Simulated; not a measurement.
# What goes wrong in a band-gap calculation: SrZrS3 (Pnma)

A sound LDA run on SrZrS3 (Pnma) is set beside faulty ones.

Main program and level: unnamed code; DFT, LDA, plane waves, PAW.

### Step 1. The structure

The structure is orthorhombic, space group Pnma (No. 62). The conventional cell has a = 8.504 Å, b = 3.820 Å, c = 13.917 Å, α = 90.00°, β = 90.00°, γ = 90.00°. Nearest to Sr lie 9 S at 3.03 to 3.75 Å. Nearest to Zr lie 6 S at 2.45 to 2.62 Å. S has 2 Zr at 2.56 Å and 3 Sr at 3.11 to 3.35 Å nearest. Nearest to S lie 1 Zr at 2.45 Å and 4 Sr at 3.03 to 3.08 Å. Nearest to S lie 3 Zr at 2.58 to 2.62 Å and 2 Sr at 3.05 to 3.75 Å. Farther neighbours and most contacts between anions are not listed.

Geometry: measured lattice cell, ions relaxed with LDA; the structure entry is the Materials Project's. The runs that relaxed it are not among those shown. The default PAW set here is soft_2. Its files were made with PBE.

### Step 2. The sound run: LDA bands

Levels along a band path, at the cheap level, show where the edges lie and whether the meshes to come will hold them.

File input.yaml:

```yaml
crystal:
  lattice:
    - [8.504, 0.0, 0.0]
    - [0.0, 3.82, 0.0]
    - [0.0, 0.0, 13.917]
  atoms:
    - { symbol: Sr, position: [0.0639569214, 0.25, 0.1809669381] }
    - { symbol: Sr, position: [0.9360430786, 0.75, 0.8190330619] }
    - { symbol: Sr, position: [0.5639569214, 0.25, 0.3190330619] }
    - { symbol: Sr, position: [0.4360430786, 0.75, 0.6809669381] }
    - { symbol: Zr, position: [0.6733195084, 0.75, 0.0554089722] }
    - { symbol: Zr, position: [0.1733195084, 0.75, 0.4445910278] }
    - { symbol: Zr, position: [0.8266804916, 0.25, 0.5554089722] }
    - { symbol: Zr, position: [0.3266804916, 0.25, 0.9445910278] }
    - { symbol: S, position: [0.6626735706, 0.75, 0.4842720894] }
    - { symbol: S, position: [0.2073511067, 0.25, 0.7845789573] }
    - { symbol: S, position: [0.4866046343, 0.25, 0.1053468156] }
    - { symbol: S, position: [0.9866046343, 0.25, 0.3946531844] }
    - { symbol: S, position: [0.3373264294, 0.25, 0.5157279106] }
    - { symbol: S, position: [0.0133953657, 0.75, 0.6053468156] }
    - { symbol: S, position: [0.1626735706, 0.75, 0.0157279106] }
    - { symbol: S, position: [0.7073511067, 0.25, 0.7154210427] }
    - { symbol: S, position: [0.2926488933, 0.75, 0.2845789573] }
    - { symbol: S, position: [0.7926488933, 0.75, 0.2154210427] }
    - { symbol: S, position: [0.8373264294, 0.25, 0.9842720894] }
    - { symbol: S, position: [0.5133953657, 0.75, 0.8946531844] }
kpoints:
  mp_grid: { grid: [4, 6, 2] }
  band_path:
    path:
      - [[0.0, 0.0, 0.0], [0.5, 0.0, 0.0], [0.5, 0.5, 0.0], [0.0, 0.5, 0.0], [0.0, 0.0, 0.0], [0.0, 0.0, 0.5], [0.5, 0.0, 0.5], [0.5, 0.5, 0.5], [0.0, 0.5, 0.5], [0.0, 0.0, 0.5]]
      - [[0.5, 0.0, 0.0], [0.5, 0.0, 0.5]]
      - [[0.0, 0.5, 0.0], [0.0, 0.5, 0.5]]
      - [[0.5, 0.5, 0.0], [0.5, 0.5, 0.5]]
    npoints: 10
hamiltonian:
  xc: lda
scf:
  occupations: { method: fermi_dirac, width: 0.02 }
  n_extra_bands: 10
output:
  eigenvalues: true
  write_density: true
  write_potential: true
  elf: true
  volumetric_format: npy
```

On the command line:

```sh
$ dft run input.yaml --threads 3 --pin off --max-ram 92160MiB --backend cuda --events-out ev --progress --plain --runs-dir out --devices 1 --max-vram 13GiB
```

Numbers of over 12 decimals in the logs are rounded to 6 here.

What it wrote:

```text
scf.n_extra_bands = 10 over 80 filled bands (N_el = 160.0): the run solves 90 bands
GPUs: using 1 of 1 available (devices: 1).
Engine: dft, x86_64-unknown-linux-gnu
Pseudopotentials: kind: paw
Pseudopotential: Sr, paw, valence charge 10, recommended cutoff 420 eV (normal), Sr.paw
Pseudopotential: Zr, paw, valence charge 12, recommended cutoff 420 eV (normal), Zr.paw
Pseudopotential: S, paw, valence charge 6, recommended cutoff 420 eV (normal), S.paw
Functional definition: SPW92
  exchange = slater_x
  correlation = pw_c
device memory: the entry about to start is reckoned to put 6.8 GiB on a device that reports 39.2 GiB free (of which the cap on the GPU budget leaves the run 13.0 GiB)
GPU FFT provider: cuFFT
GPU libraries: cuBLAS 13.8.2, cuFFT 12.4.0, cuSOLVER 12.3.4
Crystal: 20 atoms, lattice volume = 452.098 Å³
Basis set: ecut = 420 eV, 8843 PW (Γ)
Bands: 90, of which v1, the nominal top of the filled ones, is band 80 counted from 1 (79 counted from 0)
Symmetry: 8 space group operations
Space group: Pnma (ITA 62), of the structure as read, at distance tolerance 7.7e-5 Å
k-points: 24 of 48
Non-local potential: Sr, projectors of the file, l = 0: 3, l = 1: 2, l = 2: 2
Non-local potential: Zr, projectors of the file, l = 0: 3, l = 1: 2, l = 2: 2, l = 3: 2
Non-local potential: S, projectors of the file, l = 0: 2, l = 1: 2, l = 2: 2
PAW form: soft (Blöchl's): semilocal exchange-correlation on the pseudo side does not see the compensation charge
PAW frozen core: Sr, regenerated for the run's functional, and the local potential with it (the file was generated under x = pbe(κ = 0.804, μ = 0.219515), c = pbe(β = 0.066725))
PAW frozen core: Zr, regenerated for the run's functional, and the local potential with it (the file was generated under x = pbe(κ = 0.804, μ = 0.219515), c = pbe(β = 0.066725))
PAW frozen core: S, regenerated for the run's functional, and the local potential with it (the file was generated under x = pbe(κ = 0.804, μ = 0.219515), c = pbe(β = 0.066725))
PAW one-centre angular grid: Sr, 110 points (default); XC on 64 Gauss nodes
PAW one-centre angular grid: Zr, 590 points (default); XC on 64 Gauss nodes
PAW one-centre angular grid: S, 110 points (default); XC on 64 Gauss nodes
Initial density: superposition of atomic densities (neutral atoms: chi_scale 0, normalization atom), corrected by the library's trained network
Initial wavefunctions: pseudopotential atomic-orbital guess
GPU buffer pool allocated for 155520 grid points (all kernels)
GPU transforms: local potential and band sums: pruned to the plane-wave sphere, on 60×25×96
Functional: x = slater, c = lda
SCF iter   1: F=—  HF=-40559.200160 eV  |F-HF|=—  |Δ(HF+E_count)|=         —  Δρ=6.20e-3  dr2=2.01e-1  ethr=1.77e-3  ⟨swp⟩=8.8  Hψ=10573  notcnv=0
preconditioner: auto → Resta (q_TF=auto, 2.295 Å⁻¹)  ε∞=5.5  [insulator: Δε(μ)=0.291 eV  Ē_g=9.056 eV  σ=0.020 eV  W_gap=1.00  n_scr=102 (ndim 8)  ℏωp=19.1 eV  f_vac=0.000  D(μ)=0.00/eV (n_scr^D=0)  ε∞_Penn≈5.5]
SCF iter   2: F=—  HF=-40559.164888 eV  |F-HF|=—  |Δ(HF+E_count)|=   3.53e-2  Δρ=2.96e-3  dr2=3.64e-2  ethr=1.26e-4  ⟨swp⟩=2.8  Hψ=3564  notcnv=0  defer=132
SCF iter   3: F=—  HF=-40559.156470 eV  |F-HF|=—  |Δ(HF+E_count)|=   8.42e-3  Δρ=1.21e-3  dr2=7.23e-3  ethr=2.28e-5  ⟨swp⟩=2.2  Hψ=2852  notcnv=0  defer=132
SCF iter   4: F=—  HF=-40559.154459 eV  |F-HF|=—  |Δ(HF+E_count)|=   2.01e-3  Δρ=1.89e-4  dr2=1.81e-4  ethr=4.52e-6  ⟨swp⟩=2.0  Hψ=2993  notcnv=0  defer=132
SCF iter   5: F=—  HF=-40559.154989 eV  |F-HF|=—  |Δ(HF+E_count)|=   5.30e-4  Δρ=4.98e-5  dr2=1.68e-5  ethr=1.13e-7  ⟨swp⟩=2.0  Hψ=3947  notcnv=0  defer=132
SCF iter   6: F=—  HF=-40559.154439 eV  |F-HF|=—  |Δ(HF+E_count)|=   5.50e-4  Δρ=1.46e-5  dr2=1.72e-6  ethr=1.05e-8  ⟨swp⟩=2.0  Hψ=3147  notcnv=0  defer=132
SCF iter   7: F=—  HF=-40559.154439 eV  |F-HF|=—  |Δ(HF+E_count)|=   2.27e-7  Δρ=4.24e-6  dr2=1.51e-7  ethr=1.07e-9  ⟨swp⟩=2.0  Hψ=3126  notcnv=0  defer=132
SCF iter   8: F=-40559.154439 eV  HF=-40559.154439 eV  |F-HF|=2.41e-9  |Δ(HF+E_count)|=   1.44e-8  Δρ=1.36e-6  dr2=9.15e-9  ethr=6.25e-11  ⟨swp⟩=9.1  Hψ=7571  notcnv=0
SCF 1 converged in 8 iterations: F = -40559.154439 eV  dr2 = 9.15e-9
[...]
device memory: the entry about to start is reckoned to put 6.3 GiB on a device that reports 40.8 GiB free (of which the cap on the GPU budget leaves the run 13.0 GiB)
NSCF: frozen V_eff on 124 k-points
SCF converged after 8 iterations
Free energy (F): -40559.154439 eV
Harris-Foulkes:  -40559.154439 eV  (|F-HF|=2.41e-9)
Internal energy: -40559.154437 eV  (E = F + TS)
E sigma→0 (E₀):  -40559.154438 eV
Entropy (-TS):   -0.000001 eV (-0.000 meV/atom)
Fermi energy:    8.116412 eV
--- Per-component energies (eV) ---
  E_band       = -910.736752
  E_kinetic    = 3606.656652
  E_local      = -7336.174870  (includes V_loc(G=0)·N_el)
  E_nonlocal   = 1503.102155
  E_hartree    = 2179.918155
  E_xc         = -2492.554447
  E_vxc        = -2474.359928  (∫ρ·V_xc dr)
  E_paw        = -28607.798150  (= ΣΔE_a)
  E_vpaw       = -569.798172  (= ΣTr[D̂ρ^β])
  E_aug_tail   = 0.000101  (compensation charges beyond the density's cutoff)
  E_ewald      = -9416.800550
  E_core_change = 4.496516  (= ΣΔE_core)
  E_smearing   = -0.000001  (= −TS)
  E_closure    = -0.000000  (closes the sum)
  Σ components = -40559.154439   (vs F -40559.154439, Δ=0.00e0)
--- Band table (eV; the first three rows and the last of 24) ---
  k-point 0: bands = [... 76 lower, 7.4662, 7.4790, 7.7036, 7.9269, 8.3059, 8.6358, 9.2505, 9.3037, ... 6 higher]
  k-point 1: bands = [... 76 lower, 7.3263, 7.3263, 7.8074, 7.8074, 8.4516, 8.4516, 9.2937, 9.2937, ... 6 higher]
  k-point 2: bands = [... 76 lower, 6.9342, 7.2625, 7.3989, 7.4783, 8.9604, 9.0488, 9.6921, 9.8412, ... 6 higher]
  k-point 23: bands = [... 76 lower, 6.7558, 6.7558, 6.7558, 6.7558, 9.4608, 9.4608, 9.4608, 9.4608, ... 6 higher]
```

Wall time 17 s (1 × NVIDIA H100 80GB HBM3 (shared by 6 runs) with 3 threads of AMD EPYC 7R13 (Zen 3), shared host); peak memory 1.4 GiB; 17 s of CPU time.

In the SCF lines HF is the Harris–Foulkes energy and dr2 the Hartree energy of the density residual, in eV; the loop may stop once dr2 is under the threshold and the program's other checks hold. Hψ counts applications of the Hamiltonian.

This step gave:

```yaml
filled_bands: 80
gap: 0.3790 eV
valence_top_at: Γ
conduction_bottom_at: Γ
least_direct_gap: 0.3790 eV
```

The gap is direct, at Γ.

### Step 3. Faulty input 1

Edit input.yaml of step 2 so:

```diff
@@ -30,7 +30,11 @@
     path:
-      - [[0.0, 0.0, 0.0], [0.5, 0.0, 0.0], [0.5, 0.5, 0.0], [0.0, 0.5, 0.0], [0.0, 0.0, 0.0], [0.0, 0.0, 0.5], [0.5, 0.0, 0.5], [0.5, 0.5, 0.5], [0.0, 0.5, 0.5], [0.0, 0.0, 0.5]]
-      - [[0.5, 0.0, 0.0], [0.5, 0.0, 0.5]]
-      - [[0.0, 0.5, 0.0], [0.0, 0.5, 0.5]]
-      - [[0.5, 0.5, 0.0], [0.5, 0.5, 0.5]]
-    npoints: 10
+      - [0.0, 0.0, 0.0]
+      - [0.5, 0.0, 0.0]
+      - [0.5, 0.5, 0.0]
+      - [0.0, 0.5, 0.0]
+      - [0.0, 0.0, 0.5]
+      - [0.5, 0.0, 0.5]
+      - [0.5, 0.5, 0.5]
+      - [0.0, 0.5, 0.5]
+    npoints: 1
 hamiltonian:
@@ -38,4 +42,5 @@
 scf:
-  occupations: { method: fermi_dirac, width: 0.02 }
+  occupations: { method: fixed }
   n_extra_bands: 10
+  max_iter: 3
 output:
```

What it wrote:

```text
scf.n_extra_bands = 10 over 80 filled bands (N_el = 160.0): the run solves 90 bands
GPUs: using 1 of 1 available (devices: 1).
[... 8 set-up lines left out ...]
device memory: the entry about to start is reckoned to put 6.8 GiB on a device that reports 23.5 GiB free (of which the cap on the GPU budget leaves the run 13.0 GiB)
GPU FFT provider: cuFFT
GPU libraries: cuBLAS 13.8.2, cuFFT 12.4.0, cuSOLVER 12.3.4
Crystal: 20 atoms, lattice volume = 452.098 Å³
Basis set: ecut = 420 eV, 8843 PW (Γ)
Bands: 90, of which v1, the nominal top of the filled ones, is band 80 counted from 1 (79 counted from 0)
[... 2 set-up lines left out ...]
k-points: 24 of 48
[... 12 set-up lines left out ...]
GPU buffer pool allocated for 155520 grid points (all kernels)
GPU transforms: local potential and band sums: pruned to the plane-wave sphere, on 60×25×96
[... 1 set-up line left out ...]
SCF iter   1: F=—  HF=-40559.203861 eV  |F-HF|=—  |Δ(HF+E_count)|=         —  Δρ=6.18e-3  dr2=2.02e-1  ethr=1.77e-3  ⟨swp⟩=11.7  Hψ=25902  notcnv=0
preconditioner: auto → Resta (q_TF=auto, 2.295 Å⁻¹)  ε∞=5.5  [insulator: Δε(μ)=0.291 eV  Ē_g=9.056 eV  n_scr=102 (ndim 8)  ℏωp=19.1 eV  f_vac=0.000  ε∞_Penn≈5.5]
SCF iter   2: F=—  HF=-40559.163618 eV  |F-HF|=—  |Δ(HF+E_count)|=   4.02e-2  Δρ=2.98e-3  dr2=3.54e-2  ethr=1.26e-4  ⟨swp⟩=6.9  Hψ=13952  notcnv=0
SCF iter   3: F=—  HF=-40559.155920 eV  |F-HF|=—  |Δ(HF+E_count)|=   7.70e-3  Δρ=1.14e-3  dr2=6.32e-3  ethr=2.21e-5  ⟨swp⟩=6.6  Hψ=13209  notcnv=0
Error: did not converge after 3 iterations: dr2 = 6.32e-3 (threshold 1.00e-7), under the density mixer `msr1`, which `scf.mixing.algorithm: auto` chose by the deck's other keys (type `scf.mixing.algorithm: msr1` to keep it); at k-index 0, counted from 0 in this SCF's own list of k-points, the highest band that the last eigensolve's fill by count filled, 7.944869 eV, and the lowest that it left empty, 8.312556 eV, lay [...]
```

It took 6.4 s on 1 × NVIDIA H100 80GB HBM3 (shared by 6 runs) with 3 threads; peak memory 0.94 GiB.

What is the fault?

No converged result was reached; the numbers in the log don't describe the system.

The program's message: “Error: did not converge after 3 iterations: dr2 = 6.32e-3 (threshold 1.00e-7), under the density mixer `msr1`, which `scf.mixing.algorithm: auto` chose by the deck's other keys (type `scf.mixing.algor …”

The fault: too few SCF iterations. The loop ends before the density is self-consistent.

### Step 4. Faulty input 2

Edit input.yaml of step 3 so:

```diff
@@ -42,5 +42,5 @@
 scf:
-  occupations: { method: fixed }
+  occupations: { method: fermi_dirac, width: 0.02 }
   n_extra_bands: 10
-  max_iter: 3
+  max_iter: 60
 output:
@@ -51 +51,3 @@
   volumetric_format: npy
+basis:
+  ecutwfc: 80
```

What it wrote:

```text
Warning: basis.ecutwfc = 80 eV is below the records' recommended 420 eV, and the density's cutoff is lower with it unless basis.ecutrho_ratio is high enough to keep the records' density cutoff: compare with a run at a higher cutoff
[...]
GPUs: using 1 of 1 available (devices: 1).
[...]
GPU FFT provider: cuFFT
GPU libraries: cuBLAS 13.8.2, cuFFT 12.4.0, cuSOLVER 12.3.4
Crystal: 20 atoms, lattice volume = 452.098 Å³
Basis set: ecut = 80 eV, 737 PW (Γ)
Bands: 90, of which v1, the nominal top of the filled ones, is band 80 counted from 1 (79 counted from 0)
[... 1 set-up line left out ...]
[...]
k-points: 24 of 48
[...]
GPU buffer pool allocated for 13500 grid points (all kernels)
GPU transforms: local potential and band sums: the whole-box path, slower on large boxes, on 25×12×45 (no pruned transform is built for box sides of 12 points)
[...]
SCF iter   1: F=—  HF=-40210.337071 eV  |F-HF|=—  |Δ(HF+E_count)|=         —  Δρ=1.87e-1  dr2=1.40e2  ethr=1.77e-3  ⟨swp⟩=9.1  Hψ=10201  notcnv=0
[...]
SCF iter   9: F=-40126.580605 eV  HF=-40126.580605 eV  |F-HF|=3.14e-8  |Δ(HF+E_count)|=   3.36e-7  Δρ=1.97e-6  dr2=2.89e-8  ethr=6.25e-11  ⟨swp⟩=9.3  Hψ=6430  notcnv=0
SCF 1 converged in 9 iterations: F = -40126.580605 eV  dr2 = 2.89e-8
[...]
NSCF: frozen V_eff on 8 k-points
SCF converged after 9 iterations
Free energy (F): -40126.580605 eV
[...]
Internal energy: -40126.580605 eV  (E = F + TS)
E sigma→0 (E₀):  -40126.580605 eV
Fermi energy:    9.409852 eV
[...]
--- Band table (eV; the first three rows and the last of 24) ---
  k-point 0: bands = [... 76 lower, 8.7315, 8.7749, 8.9213, 9.0165, 9.8033, 10.2058, 10.7808, 10.9395, ... 6 higher]
  k-point 1: bands = [... 76 lower, 8.5469, 8.5469, 8.8258, 8.8258, 9.8973, 9.8973, 10.6843, 10.6843, ... 6 higher]
  k-point 2: bands = [... 76 lower, 8.0372, 8.5225, 8.5623, 8.6489, 10.6046, 10.9029, 11.5012, 11.6135, ... 6 higher]
  k-point 23: bands = [... 76 lower, 7.9751, 7.9751, 7.9751, 7.9751, 11.2673, 11.2673, 11.2673, 11.2673, ... 6 higher]
```

Wall time 7.6 s (1 × NVIDIA H100 80GB HBM3 (shared by 6 runs) with 3 threads); peak memory 0.92 GiB.

It printed:

| Property | Result |
| --- | --- |
| Fermi energy | 9.410 eV |
| gap | 0.7868 eV |
| least direct gap | 0.7868 eV |

**Question.** What is wrong here?

The run ended normally, though the input holds a fault or crude settings.

The fault: cutoff far too low. The basis can't hold the pseudo-orbitals, so levels and energy are far off. The gap by band count reads 0.79 eV against 0.38 eV.

### Step 5. Faulty input 3

Edit input.yaml of step 4 so:

```diff
@@ -28,13 +28,3 @@
   mp_grid: { grid: [4, 6, 2] }
-  band_path:
-    path:
-      - [0.0, 0.0, 0.0]
-      - [0.5, 0.0, 0.0]
-      - [0.5, 0.5, 0.0]
-      - [0.0, 0.5, 0.0]
-      - [0.0, 0.0, 0.5]
-      - [0.5, 0.0, 0.5]
-      - [0.5, 0.5, 0.5]
-      - [0.0, 0.5, 0.5]
-    npoints: 1
+  KSPACING: 0.2
 hamiltonian:
@@ -42,12 +32,5 @@
 scf:
-  occupations: { method: fermi_dirac, width: 0.02 }
+  occupations: { method: fixed }
   n_extra_bands: 10
-  max_iter: 60
 output:
   eigenvalues: true
-  write_density: true
-  write_potential: true
-  elf: true
-  volumetric_format: npy
-basis:
-  ecutwfc: 80
```

On the command line:

```sh
$ dft run input.yaml --threads 3 --pin off --max-ram 92160MiB --backend cpu --events-out ev --progress --plain --runs-dir out
```

What it wrote:

```text
Error: YAML parse error: error: line 29 column 3: unknown field `KSPACING`, expected one of mp_grid, list, band_path, initial_grid, further_shifts
  --> <input>:29:3
   |
27 | kpoints:
28 |   mp_grid: { grid: [4, 6, 2] }
29 |   KSPACING: 0.2
   |   ^ unknown field `KSPACING`, expected one of mp_grid, list, band_path, initial_grid, further_shifts
30 | hamiltonian:
31 |   xc: lda
   |
```

It took 0.06 s on 3 threads; peak memory 0.025 GiB.

Question: What is the fault?

The run ended with an error.

The program's message: “Error: YAML parse error: error: line 29 column 3: unknown field `KSPACING`, expected one of mp_grid, list, band_path, initial_grid, further_shifts”

The fault: a key or word of another program. The word belongs to another program; here the wavefunction cutoff is basis.ecutwfc, the mesh kpoints.mp_grid and the screened hybrid hse06.

### Step 6. Faulty input 4

Edit input.yaml of step 5 so:

```diff
@@ -28,3 +28,13 @@
   mp_grid: { grid: [4, 6, 2] }
-  KSPACING: 0.2
+  band_path:
+    path:
+      - [0.0, 0.0, 0.0]
+      - [0.5, 0.0, 0.0]
+      - [0.5, 0.5, 0.0]
+      - [0.0, 0.5, 0.0]
+      - [0.0, 0.0, 0.5]
+      - [0.5, 0.0, 0.5]
+      - [0.5, 0.5, 0.5]
+      - [0.0, 0.5, 0.5]
+    npoints: 1
 hamiltonian:
@@ -32,5 +42,11 @@
 scf:
-  occupations: { method: fixed }
+  occupations: { method: fermi_dirac, width: 0.05 }
   n_extra_bands: 10
+  max_iter: 60
 output:
   eigenvalues: true
+  write_density: true
+  write_potential: true
+  elf: true
+  volumetric_format: npy
+total_charge: 1
```

On the command line:

```sh
$ dft run input.yaml --threads 3 --pin off --max-ram 92160MiB --backend cuda --events-out ev --progress --plain --runs-dir out --devices 1 --max-vram 13GiB
```

What it wrote:

```text
[...]
GPUs: using 1 of 1 available (devices: 1).
[...]
GPU FFT provider: cuFFT
GPU libraries: cuBLAS 13.8.2, cuFFT 12.4.0, cuSOLVER 12.3.4
Crystal: 20 atoms, lattice volume = 452.098 Å³
Basis set: ecut = 420 eV, 8843 PW (Γ)
Bands: 90, of which v1, the nominal top of the filled ones, is band 80 counted from 1 (79 counted from 0)
[... 1 set-up line left out ...]
[...]
k-points: 24 of 48
[...]
GPU buffer pool allocated for 155520 grid points (all kernels)
[...]
SCF iter   1: F=—  HF=-40567.060964 eV  |F-HF|=—  |Δ(HF+E_count)|=         —  Δρ=1.28e-2  dr2=1.66e0  ethr=1.77e-3  ⟨swp⟩=8.6  Hψ=10533  notcnv=0
[...]
SCF iter   9: F=-40566.679742 eV  HF=-40566.679742 eV  |F-HF|=1.13e-8  |Δ(HF+E_count)|=   3.85e-8  Δρ=1.40e-6  dr2=2.15e-8  ethr=6.29e-11  ⟨swp⟩=10.3  Hψ=7435  notcnv=0
SCF 1 converged in 9 iterations: F = -40566.679742 eV  dr2 = 2.15e-8
[...]
SCF converged after 9 iterations
Free energy (F): -40566.679742 eV
[...]
Internal energy: -40566.621855 eV  (E = F + TS)
E sigma→0 (E₀):  -40566.650798 eV
Entropy (-TS):   -0.057888 eV (-2.894 meV/atom)
Fermi energy:    7.358743 eV
[...]
--- Band table (eV; the first three rows and the last of 24) ---
  k-point 0: bands = [... 76 lower, 7.4294, 7.4428, 7.5821, 7.8120, 8.3030, 8.6083, 9.2243, 9.2741, ... 6 higher]
  k-point 1: bands = [... 76 lower, 7.2837, 7.2837, 7.6900, 7.6900, 8.4376, 8.4376, 9.2647, 9.2647, ... 6 higher]
  k-point 2: bands = [... 76 lower, 6.9133, 7.2244, 7.3128, 7.3910, 8.9487, 9.0231, 9.6639, 9.8059, ... 6 higher]
  k-point 23: bands = [... 76 lower, 6.7195, 6.7195, 6.7195, 6.7195, 9.4515, 9.4515, 9.4515, 9.4515, ... 6 higher]
```

The job ended after 9.6 s (1 × NVIDIA H100 80GB HBM3 (shared by 6 runs) with 3 threads; peak memory 1.3 GiB; 18 s of CPU time).

It printed:

```
Fermi energy : 7.359 eV
```

Q: What is the fault?

The run ended normally, though the input holds a fault or crude settings.

The fault: a charged cell. The added or removed charge fills or empties states, and the cell is no longer the neutral crystal; it is another system.

### Step 7. Results

```yaml
sound_run: gap 0.38 eV
too_few_scf_iterations: not converged
cutoff_far_too_low: converged, gap 0.79 eV
a_key_or_word_of_another_program: refused
a_charged_cell: converged
```

In words: 1 of the 4 faulty inputs ran to the end and printed a gap: a normal exit is no proof of a sound input, and warnings, forces and pressure in the log are worth a look.

[Paths, hosts, dates, memory and timing lines, banners, echoed tables and standing remarks are left out of the program output.]

[Logs are printed without paths, hosts, clocks, repeated set-up lines and the standing remarks that a program may print on its own settings, such as how far it seeks lower states.]

[Runs of the session that timed out or met a known fault of the program may be left out.]

[Cells called generated may have been cut or substituted from an entry of the Crystallography Open Database or the Materials Project.]

[Hosts, paths, dates, database ids (printed as entryN), source tags and the programs' standing remarks are cut or masked in the printed files.]
